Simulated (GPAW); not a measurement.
# Cu2Se (Fm-3m): the Se K absorption edge, part 2 of 2

What does one-electron theory with a core hole give for the Se K edge of Cu2Se (Fm-3m)?

GPAW 26.7.0; X-ray absorption from dipole matrix elements to empty bands, plane-wave PAW LDA.

So far. Step 5 (Spectrum with XCH, Se atom 1): Main maxima below 30 eV (height): 3.8 eV (2.03), 13.4 eV (0.96) and 23.6 eV (0.86).  Step 6 (Spectrum with HCH, Se atom 1): The scaled spectrum changes by 18 % r.m.s. A shift of +0.8 eV leaves 5 %. The highest intensity below 24 eV goes from 3.8 eV (2.03) to 4.6 eV (1.95).

### 8. Spectrum with XCH, Se atom 1

A smaller cell brings the holes closer; here they are 4.1 Å apart.

Changed against the first core-hole run: supercell atoms from 18 to 3; the field's mesh follows (4×4×4 to 7×7×7).

The input, xas.py:

```python
import numpy as np
from ase import Atoms
from ase.parallel import parprint, paropen
from gpaw import GPAW, PW, FermiDirac, Mixer, MixerDif, setup_paths
from gpaw.test import gen
setup_paths.insert(0, '.')
gen('Se', name='fch1s', xcname='LDA', corehole=(1, 0, 1), write_xml=True)
from gpaw.mpi import world
world.barrier()

atoms = Atoms('SeCu2',
    cell=[[0, 2.901009, 2.901009],
     [2.901009, 0, 2.901009],
     [2.901009, 2.901009, 0]],
    scaled_positions=[[0, 0, 0],
     [0.25, 0.25, 0.25],
     [0.75, 0.75, 0.75]],
    pbc=True)
atoms.calc = calc = GPAW(legacy_gpaw=True, mode=PW(430), xc='LDA', setups={0: 'fch1s'},
    kpts={'size': (7, 7, 7), 'gamma': True}, occupations=FermiDirac(0.1),
    charge=-1, mixer=Mixer(0.1, 5, 50), maxiter=150,
    convergence={'density': 0.0001}, txt='scf.txt')
energy = atoms.get_potential_energy() + calc.get_reference_energy()
ef = calc.get_fermi_level()
out = dict(energy=energy, fermi=ef, forces=atoms.get_forces().tolist())
parprint(f'all-electron energy {energy:.4f} eV, Fermi level {ef:.4f} eV')
ev = np.array([[calc.get_eigenvalues(k, s) for k in range(len(calc.get_ibz_k_points()))] for s in range(calc.get_number_of_spins())])
out['homo'], out['lumo'], out['counts'] = ev[ev < ef].max(), ev[ev > ef].min(), sorted(set((ev < ef).sum((0, 2)).tolist()))
out['filled'] = (ev[:, 0] < ef).sum(1).tolist()

from ase.units import Ha
from gpaw.xas import dipole_matrix_elements
nb = int(calc.get_number_of_electrons() / 2) + 32
top = nb
nscf = calc.fixed_density(kpts={'size': (8, 8, 8), 'gamma': True},
    convergence={'eigenstates': 1.0}, txt='nscf.txt')
nscf.diagonalize_full_hamiltonian(nbands=nb)
cell = atoms.cell.array
ops = [cell.T @ U.T @ np.linalg.inv(cell.T) for U in nscf.wfs.kd.symmetry.op_scc]
E = np.arange(-6, 34, 0.1)
fwhm = np.interp(E, [4, 25], [2.33, 3.5])
Y, X, zero, highest = 0, 0, 1e9, 1e9
for spin in range(nscf.get_number_of_spins()):
    wfs = nscf.wfs
    A = dipole_matrix_elements(wfs.setups[0])
    eps = np.zeros((wfs.kd.nibzkpts, nb))
    d = np.zeros((3, A.shape[1], wfs.kd.nibzkpts, nb), complex)
    for kpt in wfs.kpt_u:
        if kpt.s == spin and 0 in kpt.P_ani:
            eps[kpt.k] = kpt.eps_n * Ha
            d[:, :, kpt.k] = (kpt.weight * wfs.nspins / 2) ** 0.5 * np.inner(A, kpt.P_ani[0])
    world.sum(eps)
    world.sum(d)
    T = np.einsum('amkn,bmkn->abkn', d, d.conj()).real
    T = sum(np.einsum('ai,ijkn,bj->abkn', R, T, R) for R in ops) / len(ops)
    empty = eps > ef
    zero, highest = min(zero, eps[empty].min()), min(highest, eps[:, top - 1].min())
    lines = [(eps, T, empty)] if spin == 0 else lines + [(eps, T, empty)]
for eps, T, empty in lines:
    f = np.einsum('aakn->akn', T).reshape(3, -1)
    x = eps.ravel() - zero
    w = np.interp(x, E, fwhm) / 2.35482
    g = np.exp(-0.5 * ((E[:, None] - x) / w) ** 2) / (w * (2 * np.pi) ** 0.5)
    Y = Y + (f * empty.ravel()) @ g.T
    X = X + (f * ~empty.ravel()) @ g.T
out.update(E=E.round(2).tolist(), xas=Y.tolist(), xes=X.tolist(), zero=zero, valid=highest - zero, nk=len(eps), nb=nb)
for i in range(0, len(E), 10):
    parprint(f'{E[i]:7.2f}', *(f'{v:10.3e}' for v in Y[:, i]))
import json
with paropen('out.json', 'w') as f:
    json.dump(out, f)
```

Command:

```console
> OMP_NUM_THREADS=1 mpirun -n 4 gpaw python xas.py
```

The job ended after 22 s (4 MPI ranks of Arm Neoverse V2, shared host; peak memory 0.3 GiB; 88 s of CPU time).

These settings depart from the first run's and aren't meant as converged.

Against the first run the r.m.s. difference is 18 %. A shift of -0.8 eV leaves 8 %. The highest intensity below 24 eV goes from 3.8 eV (2.03) to 3.0 eV (2.14).

```
E (eV)  first run  this run
  -2.0       0.01      0.02
  -0.5       0.23      0.26
   1.0       0.76      0.97
   2.5       1.52      2.06
   4.0       2.02      1.76
   5.5       1.52      1.24
   7.0       1.15      0.85
   8.5       0.74      0.57
  10.0       0.57      0.64
  11.5       0.77      0.99
  13.0       0.96      1.02
  14.5       0.92      0.88
  16.0       0.77      0.70
  17.5       0.69      0.69
  19.0       0.72      0.72
  20.5       0.76      0.72
  22.0       0.80      0.79
  23.5       0.86      0.84
  25.0       0.80      0.70
  26.5       0.69      0.64
  28.0       0.70      0.78
  29.5       0.84      0.83
  31.0       0.91      0.82
```

### 9. What the core hole does

Both curves are counted from their own zero, so only the shift of weight within the empty states shows.

| E (eV) | no hole | XCH |
| --- | --- | --- |
| -2.0 | 0.01 | 0.01 |
| -1.0 | 0.06 | 0.11 |
| 0.0 | 0.24 | 0.39 |
| 1.0 | 0.51 | 0.76 |
| 2.0 | 0.72 | 1.21 |
| 3.0 | 1.06 | 1.82 |
| 4.0 | 1.61 | 2.02 |
| 5.0 | 1.82 | 1.69 |
| 6.0 | 1.76 | 1.38 |
| 7.0 | 1.57 | 1.15 |
| 8.0 | 1.31 | 0.87 |
| 9.0 | 1.00 | 0.64 |
| 10.0 | 0.75 | 0.57 |
| 11.0 | 0.62 | 0.67 |
| 12.0 | 0.73 | 0.85 |
| 13.0 | 0.93 | 0.96 |
| 14.0 | 0.99 | 0.95 |
| 15.0 | 0.94 | 0.88 |
| 16.0 | 0.89 | 0.77 |
| 17.0 | 0.80 | 0.70 |
| 18.0 | 0.70 | 0.69 |
| 19.0 | 0.68 | 0.72 |
| 20.0 | 0.72 | 0.75 |
| 21.0 | 0.74 | 0.77 |
| 22.0 | 0.75 | 0.80 |
| 23.0 | 0.77 | 0.85 |
| 24.0 | 0.83 | 0.86 |
| 25.0 | 0.85 | 0.80 |
| 26.0 | 0.78 | 0.72 |
| 27.0 | 0.66 | 0.67 |
| 28.0 | 0.62 | 0.70 |
| 29.0 | 0.69 | 0.79 |
| 30.0 | 0.79 | 0.87 |
| 31.0 | 0.83 | 0.91 |

With each curve scaled to its own mean, the area from −2 to 6 eV with the hole is 8.7 against 6.9, and the centre of weight from −1 to 20 eV moves by -0.6 eV: the hole pulls the absorber's empty states down.

### 10. Results

- absorber and edge: Se K, atom 1 of the ground-state input (counted from 1)
- surroundings: 8 Cu at 2.51 Å (cubic, site symmetry m-3m)
- highest intensity below 24 eV: 3.8 eV above the zero, height 2.03

In words: The Se K edge of atom 1, with 8 Cu at 2.51 Å (cubic, site symmetry m-3m), has its highest intensity of the first 24 eV at 3.8 eV above the zero, 2.0 times the mean level of the first 20 eV (Gaussian full width 2.33 eV up to 4 eV, rising linearly to 3.5 eV at 25 eV). With each curve scaled to its own mean, the area from −2 to 6 eV with the hole is 8.7 against 6.9, and the centre of weight from −1 to 20 eV moves by -0.6 eV: the hole pulls the absorber's empty states down. Changing the core hole from full to half alters the shape by 18 % r.m.s., a modest effect on the whole. A cell with holes 4.1 Å apart changes the curve by 18 % r.m.s. (8 % after the best shift). The script folds with a Gaussian, whereas the core hole's own line is a Lorentzian, so the onset is too steep and the first peak too high. The unit cell's mesh shows no gap over 0.35 eV. That is right for a metallic compound; for a small-gap or correlated insulator it would be the fault of the functional or of the assumed magnetic order, and the hole would be screened too well. The structure is a computed Materials Project entry and may be a hypothetical form.

[Logs are printed without paths, hosts, clocks, repeated set-up lines and the standing remarks that a program may print on its own settings, such as how far it seeks lower states.]

[Hosts, paths, dates, database ids (printed as entryN), source tags and the programs' standing remarks are cut or masked in the printed files.]

[Lists of maxima count a maximum above −3 eV only where it reaches 4 % of the highest in the window and stands out from its surroundings by 2 % of it (1.5 % where it reaches 55 %); shoulders and weaker maxima are passed over, and of the rest the first, up to two pre-edge ones and the few strongest are named.]
